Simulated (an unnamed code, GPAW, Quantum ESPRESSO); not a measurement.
# Bands by layer and vacuum level of monolayer H-TaS2, part 4 of 8

How far below the vacuum do the levels of monolayer H-TaS2 lie, and where along the normal do they sit? The plain 1×1 cell leaves out the charge-density wave that the real sheet forms. Spin–orbit coupling is left out of the bands unless a step names it.

unnamed code, Quantum ESPRESSO 7.5 and GPAW 26.7.0; DFT, LDA, plane-wave PAW, default files, scalar-relativistic (the session's first sound run).

So far, work function, upper face (eV): step 3 (relaxing the atoms) 6.22; step 4 (bands by layer) 6.22.

## (5) The same cell in Quantum ESPRESSO

This step: DFT, LDA, plane waves, ultrasoft GBRV pseudopotentials, scalar-relativistic (Quantum ESPRESSO 7.5).

The main run's cell is run in Quantum ESPRESSO, with other potentials, to see which digits hang on the program.

scf.in reads:

```
&control
  calculation = 'scf'
  prefix = 'pes'
  outdir = './tmp'
  pseudo_dir = './pp'
  tprnfor = .true.
/
&system
  ibrav = 0
  nat = 3
  ntyp = 2
  ecutwfc = 40.0
  ecutrho = 200.0
  occupations = 'smearing'
  nbnd = 21
  smearing = 'fd'
  degauss = 0.00367
  nspin = 2
  starting_magnetization(2) = -0.046
/
&electrons
  conv_thr = 3e-09
  mixing_beta = 0.3
  electron_maxstep = 120
  mixing_mode = 'local-TF'
/
ATOMIC_SPECIES
S 32.0600 s_lda_v1.4.uspp.F.UPF
Ta 180.9479 ta_lda_v1.uspp.F.UPF
CELL_PARAMETERS angstrom
 3.337626032 0.000000000 0.000000000
 -1.668813016 2.890468932 0.000000000
 0.000000000 0.000000000 18.101412791
ATOMIC_POSITIONS crystal
S -0.000000000 -0.000000000 0.584164559
Ta 0.333333333 0.666666667 0.500017388
S -0.000000000 -0.000000000 0.415863343
K_POINTS automatic
12 12 1 0 0 0
```

The run is started by

```
> OMP_NUM_THREADS=1 mpirun -n 8 pw.x -nk 8 -in scf.in > scf.out
```

What it wrote:

```text
Program PWSCF v.7.5 starts

     This program is part of the open-source Quantum ESPRESSO suite
     for quantum simulation of materials; please cite
         "P. Giannozzi et al., J. Phys.:Condens. Matter 21 395502 (2009);
         "P. Giannozzi et al., J. Phys.:Condens. Matter 29 465901 (2017);
         "P. Giannozzi et al., J. Chem. Phys. 152 154105 (2020);
          URL
     in publications or presentations arising from this work. More details at

     Parallel version (MPI & OpenMP), running on       8 processor cores
     Number of MPI processes:                 8
     Threads/MPI process:                     1

     MPI processes distributed on     1 nodes
     373679 MiB available memory on the printing compute node when the environment starts

     Current dimensions of program PWSCF are:
     Max number of different atomic species (ntypx) = 10
     Max number of k-points (npk) =  40000
     Max angular momentum in pseudopotentials (lmaxx) =  4
     Message from routine setup:
     using ibrav=0 with symmetry is DISCOURAGED, use correct ibrav instead

     K-points division:     npool     =       8
     Subspace diagonalization in iterative solution of the eigenvalue problem:
     a serial algorithm will be used

     G-vector sticks info
     --------------------
     sticks:   dense  smooth     PW     G-vecs:    dense   smooth      PW
     Sum         559     433    127                56283    40313    6671

     Using Slab Decomposition

     bravais-lattice index     =            0
     lattice parameter (alat)  =       6.3072  a.u.
     unit-cell volume          =    1178.4606 (a.u.)^3
     number of atoms/cell      =            3
     number of atomic types    =            2
     number of electrons       =        25.00
     number of Kohn-Sham states=           21
     kinetic-energy cutoff     =      40.0000  Ry
     charge density cutoff     =     200.0000  Ry
     scf convergence threshold =      3.0E-09
     mixing beta               =       0.3000
     number of iterations used =            8  local-TF  mixing
     Exchange-correlation= SLA  PZ   NOGX NOGC
                           (   1   1   0   0   0   0   0)

     celldm(1)=   6.307199  celldm(2)=   0.000000  celldm(3)=   0.000000
     celldm(4)=   0.000000  celldm(5)=   0.000000  celldm(6)=   0.000000

     crystal axes: (cart. coord. in units of alat)
               a(1) = (   1.000000   0.000000   0.000000 )
               a(2) = (  -0.500000   0.866025   0.000000 )
               a(3) = (   0.000000   0.000000   5.423439 )

     reciprocal axes: (cart. coord. in units 2 pi/alat)
               b(1) = (  1.000000  0.577350 -0.000000 )
               b(2) = (  0.000000  1.154701  0.000000 )
               b(3) = (  0.000000 -0.000000  0.184385 )

     PseudoPot. # 1 for S  read from file:
     ./pp/s_lda_v1.4.uspp.F.UPF
     Pseudo is Ultrasoft + core correction, Zval =  6.0
     Generated by new atomic code, or converted to UPF format
     Using radial grid of  907 points,  6 beta functions with:
                l(1) =   0
                l(2) =   0
                l(3) =   1
                l(4) =   1
                l(5) =   2
                l(6) =   2
     Q(r) pseudized with  8 coefficients,  rinner =    1.300   1.300   1.300
                                                       1.300   1.300

     PseudoPot. # 2 for Ta read from file:
     ./pp/ta_lda_v1.uspp.F.UPF
     Pseudo is Ultrasoft + core correction, Zval = 13.0
     Generated by new atomic code, or converted to UPF format
     Using radial grid of  921 points,  7 beta functions with:
                l(1) =   0
                l(2) =   0
                l(3) =   1
                l(4) =   1
                l(5) =   2
                l(6) =   2
                l(7) =   3
     Q(r) pseudized with  6 coefficients,  rinner =    1.300   1.300   1.300
                                                       1.300   1.300   1.300
                                                       1.300

     atomic species   valence    mass     pseudopotential
     S                 6.00    32.06000     S ( 1.00)
     Ta               13.00   180.94790     Ta( 1.00)

     Starting magnetic structure
     atomic species   magnetization
     S               0.000
     Ta             -0.046

      6 Sym. Ops. (no inversion) found

   Cartesian axes

     site n.     atom                  positions (alat units)
         1        S      tau(   1) = (   0.0000000   0.0000000   3.1681811  )
         2        Ta     tau(   2) = (  -0.0000000   0.5773503   2.7118140  )
         3        S      tau(   3) = (   0.0000000   0.0000000   2.2554097  )

     number of k points=    19  Fermi-Dirac smearing, width (Ry)=  0.0037
                       cart. coord. in units 2pi/alat
        k(    1) = (   0.0000000   0.0000000   0.0000000), wk =   0.0069444
        k(    2) = (   0.0000000   0.0962250   0.0000000), wk =   0.0416667
        k(    3) = (   0.0000000   0.1924501   0.0000000), wk =   0.0416667
        k(    4) = (   0.0000000   0.2886751   0.0000000), wk =   0.0416667
        k(    5) = (   0.0000000   0.3849002   0.0000000), wk =   0.0416667
        k(    6) = (   0.0000000   0.4811252   0.0000000), wk =   0.0416667
        k(    7) = (   0.0000000  -0.5773503   0.0000000), wk =   0.0208333
        k(    8) = (   0.0833333   0.1443376   0.0000000), wk =   0.0416667
        k(    9) = (   0.0833333   0.2405626   0.0000000), wk =   0.0833333
        k(   10) = (   0.0833333   0.3367877   0.0000000), wk =   0.0833333
        k(   11) = (   0.0833333   0.4330127   0.0000000), wk =   0.0833333
        k(   12) = (   0.0833333   0.5292377   0.0000000), wk =   0.0833333
        k(   13) = (   0.1666667   0.2886751   0.0000000), wk =   0.0416667
        k(   14) = (   0.1666667   0.3849002   0.0000000), wk =   0.0833333
        k(   15) = (   0.1666667   0.4811252   0.0000000), wk =   0.0833333
        k(   16) = (   0.1666667   0.5773503   0.0000000), wk =   0.0416667
        k(   17) = (   0.2500000   0.4330127   0.0000000), wk =   0.0416667
        k(   18) = (   0.2500000   0.5292377   0.0000000), wk =   0.0833333
        k(   19) = (   0.3333333   0.5773503   0.0000000), wk =   0.0138889

     Dense  grid:    56283 G-vectors     FFT dimensions: (  30,  30, 160)

     Smooth grid:    40313 G-vectors     FFT dimensions: (  25,  25, 144)

     Generating pointlists ...
     new r_m :   0.3036 (alat units)  1.9147 (a.u.) for type    1
[...]
negative rho (up, down):  4.664E-02 4.664E-02

     total energy              =    -190.33424818 Ry
     estimated scf accuracy    <       0.00000003 Ry

     total magnetization       =     0.00 Bohr mag/cell
     absolute magnetization    =     0.00 Bohr mag/cell

     iteration # 14     ecut=    40.00 Ry     beta= 0.30
     Davidson diagonalization with overlap
     ethr =  1.30E-10,  avg # of iterations =  3.9

     negative rho (up, down):  4.664E-02 4.664E-02

     total energy              =    -190.33424820 Ry
     estimated scf accuracy    <          3.1E-09 Ry

     total magnetization       =     0.00 Bohr mag/cell
     absolute magnetization    =     0.00 Bohr mag/cell

     iteration # 15     ecut=    40.00 Ry     beta= 0.30
     Davidson diagonalization with overlap
     ethr =  1.22E-11,  avg # of iterations =  2.6

     negative rho (up, down):  4.664E-02 4.664E-02

     Magnetic moment per site  (integrated on atomic sphere of radius R)
     atom   1 (R=0.304)  charge=  4.2962  magn=  0.0000
     atom   2 (R=0.304)  charge=  9.5755  magn=  0.0001
     atom   3 (R=0.304)  charge=  4.2961  magn=  0.0000

     End of self-consistent calculation

 ------ SPIN UP ------------

          k = 0.0000 0.0000 0.0000 (  5037 PWs)   bands (ev):

   -68.9702 -35.4784 -35.3587 -35.3587 -15.0960 -13.3710  -6.6087  -3.6543
    -3.6543  -2.4471  -2.4471  -2.4159   0.1123   2.2139   2.2139   2.4469
     2.4469   3.4730   4.6229   4.8380   5.5963

          k = 0.0000 0.0962 0.0000 (  5037 PWs)   bands (ev):

   -68.9693 -35.4745 -35.3798 -35.3634 -14.9967 -13.3452  -6.4918  -3.9424
    -3.5627  -2.9856  -2.6043  -2.0609  -0.0034   2.1501   2.2739   2.3727
     2.4325   3.9407   4.7906   4.9649   5.7627

          k = 0.0000 0.1925 0.0000 (  5061 PWs)   bands (ev):

   -68.9668 -35.4638 -35.4368 -35.3766 -14.7165 -13.2722  -6.1776  -4.5938
    -3.6187  -3.3114  -2.9751  -1.9823  -0.4054   2.0941   2.2174   2.2197
     2.9586   4.8316   5.3195   5.3800   6.2485

          k = 0.0000 0.2887 0.0000 (  5043 PWs)   bands (ev):

   -68.9634 -35.5132 -35.4490 -35.3945 -14.3077 -13.1665  -5.8939  -5.1625
    -4.2655  -3.3909  -2.9706  -2.1189  -0.9873   2.1274   2.1723   2.5817
     3.5488   5.4454   5.8538   6.1663   6.9308

          k = 0.0000 0.3849 0.0000 (  5053 PWs)   bands (ev):

   -68.9600 -35.5887 -35.4344 -35.4122 -13.8591 -13.0528  -6.2426  -5.0461
    -4.8421  -3.7406  -2.6442  -2.2810  -1.3862   2.1933   2.4162   3.0378
     4.0175   5.6040   6.4259   6.4337   7.1331

          k = 0.0000 0.4811 0.0000 (  5031 PWs)   bands (ev):

   -68.9575 -35.6431 -35.4251 -35.4234 -13.4957 -12.9635  -6.6668  -5.2445
    -4.8790  -3.9674  -2.4243  -2.3788  -1.3853   2.3798   2.6890   3.3358
     4.2913   4.7818   6.7597   6.7853   7.8626

          k = 0.0000-0.5774 0.0000 (  5040 PWs)   bands (ev):

   -68.9566 -35.6628 -35.4299 -35.4195 -13.3530 -12.9294  -6.8299  -5.3891
    -4.8521  -4.0455  -2.4086  -2.3496  -1.2782   2.4886   2.8468   3.4195
     4.2777   4.3777   6.8586   7.0742   8.2943

          k = 0.0833 0.1443 0.0000 (  5067 PWs)   bands (ev):

   -68.9676 -35.4672 -35.4179 -35.3736 -14.8069 -13.2956  -6.2730  -4.4006
    -3.4021  -3.4012  -2.9579  -1.9156  -0.2633   2.0910   2.1150   2.2759
     2.8460   4.6282   5.1659   5.2052   6.0839

          k = 0.0833 0.2406 0.0000 (  5045 PWs)   bands (ev):

[...]
3.4553   5.3014   5.6550   5.9929   6.7689

          k = 0.0833 0.3368 0.0000 (  5051 PWs)   bands (ev):

[...]
3.9759   5.8428   6.2474   6.5215   6.9689

          k = 0.0833 0.4330 0.0000 (  5027 PWs)   bands (ev):

[...]
4.2102   5.4600   6.6749   6.8155   7.6256

          k = 0.0833 0.5292 0.0000 (  5037 PWs)   bands (ev):

[...]
4.1610   4.6438   7.1669   7.2063   8.1679

          k = 0.1667 0.2887 0.0000 (  5053 PWs)   bands (ev):

[...]
4.0391   5.8853   6.1820   6.7322   7.0244

          k = 0.1667 0.3849 0.0000 (  5029 PWs)   bands (ev):

[...]
4.3738   6.2030   6.7697   6.8256   7.4794

          k = 0.1667 0.4811 0.0000 (  5028 PWs)   bands (ev):

[...]
4.3241   5.4926   7.2623   7.4955   8.1155

          k = 0.1667 0.5774 0.0000 (  5014 PWs)   bands (ev):

[...]
4.1422   5.0051   7.7262   8.0222   8.1558

          k = 0.2500 0.4330 0.0000 (  5038 PWs)   bands (ev):

[...]
------ SPIN DOWN ----------

[...]
k = 0.0000-0.5774 0.0000 (  5040 PWs)   bands (ev):

[...]
k = 0.0833 0.5292 0.0000 (  5037 PWs)   bands (ev):

[...]
4.1611   4.6439   7.1670   7.2064   8.1679

          k = 0.1667 0.2887 0.0000 (  5053 PWs)   bands (ev):

[...]
4.0391   5.8853   6.1820   6.7323   7.0245

          k = 0.1667 0.3849 0.0000 (  5029 PWs)   bands (ev):

[...]
4.3738   6.2030   6.7698   6.8256   7.4794

          k = 0.1667 0.4811 0.0000 (  5028 PWs)   bands (ev):

[...]
4.3241   5.4926   7.2624   7.4955   8.1156

          k = 0.1667 0.5774 0.0000 (  5014 PWs)   bands (ev):

   -68.9558 -35.6381 -35.4768 -35.4161 -13.2400 -12.8807  -6.4537  -5.7401
    -4.7814  -3.9103  -3.5357  -2.4494  -0.8872   1.9799   3.2083   3.6592
     4.1423   5.0052   7.7263   8.0222   8.1560

          k = 0.2500 0.4330 0.0000 (  5038 PWs)   bands (ev):

   -68.9566 -35.6076 -35.4867 -35.4196 -13.3689 -12.9088  -6.1402  -5.6293
    -4.7476  -3.9164  -3.9111  -2.3145  -0.9964   2.0476   2.8421   3.2036
     4.5746   6.1114   7.1041   7.4498   7.8050

          k = 0.2500 0.5292 0.0000 (  5005 PWs)   bands (ev):

   -68.9553 -35.6114 -35.5167 -35.4140 -13.1747 -12.8511  -6.0744  -5.9334
    -4.7520  -4.2528  -3.7983  -2.5211  -0.6663   1.5528   3.3866   3.4505
     4.6406   5.6974   6.8676   7.9843   8.4992

          k = 0.3333 0.5774 0.0000 (  4950 PWs)   bands (ev):

   -68.9549 -35.5898 -35.5501 -35.4119 -13.1041 -12.8261  -6.0698  -5.7815
    -4.9669  -4.4960  -3.7022  -2.6297  -0.3904   1.1344   3.3433   3.7976
     4.8526   6.0993   6.1152   8.1303   9.2104

     the Fermi energy is    -1.0587 ev

!    total energy              =    -190.33424820 Ry
     estimated scf accuracy    <          3.0E-10 Ry
     smearing contrib. (-TS)   =      -0.00147391 Ry
     internal energy E=F+TS    =    -190.33277429 Ry

     The total energy is F=E-TS. E is the sum of the following terms:
     one-electron contribution =    -804.76739490 Ry
     hartree contribution      =     402.23765728 Ry
     xc contribution           =     -58.89736239 Ry
     ewald contribution        =     271.09432572 Ry

     total magnetization       =     0.00 Bohr mag/cell
     absolute magnetization    =     0.00 Bohr mag/cell

     convergence has been achieved in  15 iterations

     negative rho (up, down):  4.664E-02 4.664E-02

     Forces acting on atoms (cartesian axes, Ry/au):

     atom    1 type  1   force =     0.00000000    0.00000000    0.00459852
     atom    2 type  2   force =     0.00000000    0.00000000   -0.00005243
     atom    3 type  1   force =     0.00000000   -0.00000000   -0.00454610

     Total force =     0.006467     Total SCF correction =     0.000011

     XML data file, charge density, pseudopotentials, collected wavefunctions

     Called by init_run:

     Called by electrons:

     Called by c_bands:

     Called by *egterg:

     Called by h_psi:

     General routines

     Parallel routines

=------------------------------------------------------------------------------=
   JOB DONE.
=------------------------------------------------------------------------------=
```

Numbers from this step:

| Property | Result |
| --- | --- |
| free energy | -2589.6294 eV |
| Fermi energy | -1.059 eV |

## (6) Quantum ESPRESSO: planar potential

pp.x writes the bare plus Hartree potential and average.x takes its planar mean, whose flat part in the vacuum is the vacuum level.

pp.in reads:

```
&inputpp
  prefix = 'pes'
  outdir = './tmp'
  filplot = 'v.dat'
  plot_num = 11
/
```

average.in reads:

```
1
v.dat
1.0
400
3
3.779
```

The run is started by

```
> OMP_NUM_THREADS=1 pp.x -in pp.in > pp.out
> OMP_NUM_THREADS=1 average.x < average.in > average.out
```

What it wrote:

```text
[banner, memory and clock lines left out]
Program POST-PROC v.7.5 starts

          URL

     ./tmp/pes.save/

     IMPORTANT: XC functional enforced from input :
     Exchange-correlation= PZ
                           (   1   1   0   0   0   0   0)
     Any further DFT definition will be discarded
     Please, verify this is what you really want

     G-vector sticks info

     negative rho (up, down):  4.664E-02 4.664E-02

     Calling punch_plot, plot_num =  11
     Writing data to file  v.dat
     Message from routine chdens:
     namelist plot not found or invalid, exiting

Note: The following floating-point exceptions are signalling: IEEE_DENORMAL
```

Numbers from this step:

| Property | Result |
| --- | --- |
| work function, upper face | 6.227 eV |
| work function, lower face | 6.227 eV |

From the Fermi level. Planar mean, electrostatic potential against z:

| z (Å) | planar mean, electrostatic potential (eV) |
| --- | --- |
| 0.0 | 6.23 |
| 0.5 | 6.23 |
| 1.0 | 6.23 |
| 1.5 | 6.23 |
| 2.0 | 6.23 |
| 2.5 | 6.23 |
| 3.0 | 6.23 |
| 3.5 | 6.23 |
| 4.0 | 6.23 |
| 4.5 | 6.22 |
| 5.0 | 6.21 |
| 5.5 | 6.15 |
| 6.0 | 5.85 |
| 6.5 | 4.37 |
| 7.0 | -2.36 |
| 7.5 | -11.7 |
| 8.0 | -7.37 |
| 8.5 | -5.83 |
| 9.0 | -6.23 |
| 9.5 | -6.03 |
| 10.0 | -6.26 |
| 10.5 | -11.9 |
| 11.0 | -4.84 |
| 11.5 | 3.67 |
| 12.0 | 5.71 |
| 12.5 | 6.12 |
| 13.0 | 6.21 |
| 13.5 | 6.22 |
| 14.0 | 6.23 |
| 14.5 | 6.23 |
| 15.0 | 6.23 |
| 15.5 | 6.23 |
| 16.0 | 6.23 |
| 16.5 | 6.23 |
| 17.0 | 6.23 |
| 17.5 | 6.23 |
| 18.0 | 6.23 |

[end of part 4 of 8]

[Logs are printed without paths, hosts, clocks, repeated set-up lines and the standing remarks that a program may print on its own settings, such as how far it seeks lower states.]

[Hosts, paths, dates, database ids (printed as entryN), source tags and the programs' standing remarks are cut or masked in the printed files.]

[Maps of the electrostatic potential energy from the unnamed code leave out the sawtooth potential of an applied field or a dipole correction, so their vacuum need not be flat; work functions include it.]
